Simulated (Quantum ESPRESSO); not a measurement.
# SnO2 (Cassiterite): the gap against the share of exact exchange, part 3 of 3

Aim: the gap of SnO2 (Cassiterite) for a series of mixing parameters, and the slope.

Quantum ESPRESSO 7.5; DFT PBE, scalar-relativistic, plane waves, PseudoDojo norm-conserving pseudopotentials, table sr-pbe-0.4.1-standard (the session's first sound run).

So far. Step 7 (Hybrid run, α = 0.2): At α = 0.2 the gap is 2.532 eV, +326 meV from α = 0.15.

### 8. Hybrid run, α = 0.25

Level of this step: DFT HSE-type hybrid, scalar-relativistic, plane waves, PseudoDojo norm-conserving pseudopotentials, table sr-pbe-0.4.1-standard (Quantum ESPRESSO).

Against step 7, at the same geometry, the exact exchange changes.

The input, scf.in:

```
 &control
    calculation='scf',
    prefix='x',
    outdir='./tmp',
    pseudo_dir='./pseudo',
    tprnfor=.false.,
    tstress=.false.,
 /
 &system
    ibrav=0,
    nat=6,
    ntyp=2,
    ecutwfc=84.0,
    input_dft='hse',
    occupations='fixed',
    nbnd=28,
    nqx1=2,
    nqx2=2,
    nqx3=2,
    ecutfock=126,
    exx_fraction=0.25,
 /
 &electrons
    conv_thr=1.0d-08,
    mixing_beta=0.7,
    electron_maxstep=100,
 /
ATOMIC_SPECIES
 Sn    118.7100  Sn.upf
 O      15.9990  O.upf
CELL_PARAMETERS angstrom
     4.738000000    0.000000000    0.000000000
     0.000000000    4.738000000    0.000000000
     0.000000000    0.000000000    3.186500000
ATOMIC_POSITIONS crystal
 Sn     0.000000000   0.000000000   0.000000000
 Sn     0.500000000   0.500000000   0.500000000
 O      0.307100000   0.307100000   0.000000000
 O      0.192900000   0.807100000   0.500000000
 O      0.692900000   0.692900000   0.000000000
 O      0.807100000   0.192900000   0.500000000
K_POINTS automatic
 4 4 4 0 0 0
```

On the command line:

```sh
$ OMP_NUM_THREADS=1 mpirun -n 4 pw.x -nk 4 -in scf.in > scf.out
```

What it wrote:

```text
[banner, memory and clock lines left out]
Program PWSCF v.7.5

     IMPORTANT: XC functional enforced from input :
     Exchange-correlation= HSE
                           (   1   4  12   4   0   0   0)
     EXX-fraction              =        0.25
     Any further DFT definition will be discarded
     Please, verify this is what you really want

     EXX fraction changed:   0.25
     Message from routine setup :
     BEWARE: nonlinear core correction is not consistent with hybrid XC
[...]
estimated scf accuracy    <          1.0E-09 Ry

     convergence has been achieved in   1 iterations

     Using ACE for calculation of exact exchange
     ACE projected onto    28 (nbndproj) and applied to    28 (nbnd) bands

!!   total energy              =    -432.39774105 Ry
     Harris-Foulkes estimate   =    -432.39774105 Ry
     est. exchange err (dexx)  =          1.9E-09 Ry
     - averaged Fock potential =      22.54384492 Ry
     + Fock energy (ACE)       =     -11.27192186 Ry

     EXX self-consistency reached

     XML data file, charge density, pseudopotentials, collected wavefunctions
```

Elapsed: 77 s, on 4 MPI ranks of Intel Xeon 6975P-C (Granite Rapids), shared host; peak memory 0.78 GiB.

At α = 0.25 the gap is 2.864 eV, +332 meV from α = 0.2.

### 9. Hybrid run, α = 0.3

The geometry of step 8 again, with the exact exchange changed.

scf.in: that of step 8 with these lines changed.

```diff
@@ -20,3 +20,3 @@
     ecutfock=126,
-    exx_fraction=0.25,
+    exx_fraction=0.3,
  /
```

What it wrote:

```text
[banner, memory and clock lines left out]
Program PWSCF v.7.5

     IMPORTANT: XC functional enforced from input :
     Exchange-correlation= HSE
                           (   1   4  12   4   0   0   0)
     EXX-fraction              =        0.25
     Any further DFT definition will be discarded
     Please, verify this is what you really want

     EXX fraction changed:   0.30
     Message from routine setup :
     BEWARE: nonlinear core correction is not consistent with hybrid XC
[...]
estimated scf accuracy    <          4.2E-09 Ry

     convergence has been achieved in   1 iterations

     Using ACE for calculation of exact exchange
     ACE projected onto    28 (nbndproj) and applied to    28 (nbnd) bands

!!   total energy              =    -429.37189905 Ry
     Harris-Foulkes estimate   =    -429.37189905 Ry
     est. exchange err (dexx)  =          8.8E-09 Ry
     - averaged Fock potential =      27.03724851 Ry
     + Fock energy (ACE)       =     -13.51862144 Ry

     EXX self-consistency reached

     XML data file, charge density, pseudopotentials, collected wavefunctions
```

The job ended after 76 s (4 MPI ranks; peak memory 0.79 GiB; 5 min of CPU time).

At α = 0.3 the gap is 3.201 eV, +337 meV from α = 0.25.

### 10. Hybrid run, α = 0.35

Against step 9, at the same geometry, the exact exchange changes.

scf.in: that of step 9 with these lines changed.

```diff
@@ -20,3 +20,3 @@
     ecutfock=126,
-    exx_fraction=0.3,
+    exx_fraction=0.35,
  /
```

What it wrote:

```text
[banner, memory and clock lines left out]
Program PWSCF v.7.5

     IMPORTANT: XC functional enforced from input :
     Exchange-correlation= HSE
                           (   1   4  12   4   0   0   0)
     EXX-fraction              =        0.25
     Any further DFT definition will be discarded
     Please, verify this is what you really want

     EXX fraction changed:   0.35
     Message from routine setup :
     BEWARE: nonlinear core correction is not consistent with hybrid XC
[...]
estimated scf accuracy    <          5.6E-09 Ry

     convergence has been achieved in   1 iterations

     Using ACE for calculation of exact exchange
     ACE projected onto    28 (nbndproj) and applied to    28 (nbnd) bands

!!   total energy              =    -426.34941815 Ry
     Harris-Foulkes estimate   =    -426.34941815 Ry
     est. exchange err (dexx)  =          4.1E-09 Ry
     - averaged Fock potential =      31.52516164 Ry
     + Fock energy (ACE)       =     -15.76255690 Ry

     EXX self-consistency reached

     XML data file, charge density, pseudopotentials, collected wavefunctions
```

Elapsed: 86 s, on 4 MPI ranks; peak memory 0.79 GiB.

At α = 0.35 the gap is 3.544 eV, +343 meV from α = 0.3.

### 11. Hybrid run, α = 0.4

Against step 10, at the same geometry, the exact exchange changes.

scf.in: that of step 10 with these lines changed.

```diff
@@ -20,3 +20,3 @@
     ecutfock=126,
-    exx_fraction=0.35,
+    exx_fraction=0.4,
  /
```

What it wrote:

```text
[banner, memory and clock lines left out]
Program PWSCF v.7.5

     IMPORTANT: XC functional enforced from input :
     Exchange-correlation= HSE
                           (   1   4  12   4   0   0   0)
     EXX-fraction              =        0.25
     Any further DFT definition will be discarded
     Please, verify this is what you really want

     EXX fraction changed:   0.40
     Message from routine setup :
     BEWARE: nonlinear core correction is not consistent with hybrid XC
[...]
estimated scf accuracy    <          2.4E-10 Ry

     convergence has been achieved in   1 iterations

     Using ACE for calculation of exact exchange
     ACE projected onto    28 (nbndproj) and applied to    28 (nbnd) bands

!!   total energy              =    -423.33028569 Ry
     Harris-Foulkes estimate   =    -423.33028569 Ry
     est. exchange err (dexx)  =          1.4E-09 Ry
     - averaged Fock potential =      36.00739189 Ry
     + Fock energy (ACE)       =     -18.00369275 Ry

     EXX self-consistency reached

     XML data file, charge density, pseudopotentials, collected wavefunctions
```

Elapsed: 99 s, on 4 MPI ranks; peak memory 0.79 GiB; 6.6 min of CPU time.

At α = 0.4 the gap is 3.891 eV, +347 meV from α = 0.35.

### 12. Hybrid run, α = 0.45

The geometry of step 11 again, with the exact exchange changed.

scf.in: that of step 11 with these lines changed.

```diff
@@ -20,3 +20,3 @@
     ecutfock=126,
-    exx_fraction=0.4,
+    exx_fraction=0.45,
  /
```

What it wrote:

```text
[banner, memory and clock lines left out]
Program PWSCF v.7.5

     IMPORTANT: XC functional enforced from input :
     Exchange-correlation= HSE
                           (   1   4  12   4   0   0   0)
     EXX-fraction              =        0.25
     Any further DFT definition will be discarded
     Please, verify this is what you really want

     EXX fraction changed:   0.45
     Message from routine setup :
     BEWARE: nonlinear core correction is not consistent with hybrid XC
[...]
estimated scf accuracy    <          4.0E-09 Ry

     convergence has been achieved in   2 iterations

     Using ACE for calculation of exact exchange
     ACE projected onto    28 (nbndproj) and applied to    28 (nbnd) bands

!!   total energy              =    -420.31449014 Ry
     Harris-Foulkes estimate   =    -420.31449015 Ry
     est. exchange err (dexx)  =          4.9E-09 Ry
     - averaged Fock potential =      40.48387847 Ry
     + Fock energy (ACE)       =     -20.24194105 Ry

     EXX self-consistency reached

     XML data file, charge density, pseudopotentials, collected wavefunctions
```

Run time: 100 s. Hardware: 4 MPI ranks; peak memory 0.79 GiB.

At α = 0.45 the gap is 4.243 eV, +352 meV from α = 0.4.

### 13. Results

```json
{
 "α = 0.01": "gap 1.326 eV",
 "α = 0.05": "gap 1.572 eV",
 "α = 0.1": "gap 1.886 eV",
 "α = 0.15": "gap 2.206 eV",
 "α = 0.2": "gap 2.532 eV",
 "α = 0.25": "gap 2.864 eV",
 "α = 0.3": "gap 3.201 eV",
 "α = 0.35": "gap 3.544 eV",
 "α = 0.4": "gap 3.891 eV",
 "α = 0.45": "gap 4.243 eV"
}
```

What this shows: The gap grows almost linearly with the share α of exact exchange: E_g = 1.23 eV + 6.63 eV · α, with a largest miss of 32 meV. The exchange is screened beyond 1/ω with ω = 0.106 per bohr, so only its short-range part is mixed in. The gap is read on the 4×4×4 mesh, with exchange summed on 2×2×2 points; an extremum off the mesh would lower it, and a coarse exchange sum shifts gap and slope. Total energies of these runs are not comparable with the semilocal one. The pseudopotentials and their core corrections were made with PBE. Spin–orbit coupling is left out.

[Launcher and loader lines and one remark on files are left out of these logs.]

[Logs are printed without paths, hosts, clocks, repeated set-up lines and the standing remarks that a program may print on its own settings, such as how far it seeks lower states.]

[Hosts, paths, dates, database ids (printed as entryN), source tags and the programs' standing remarks are cut or masked in the printed files.]
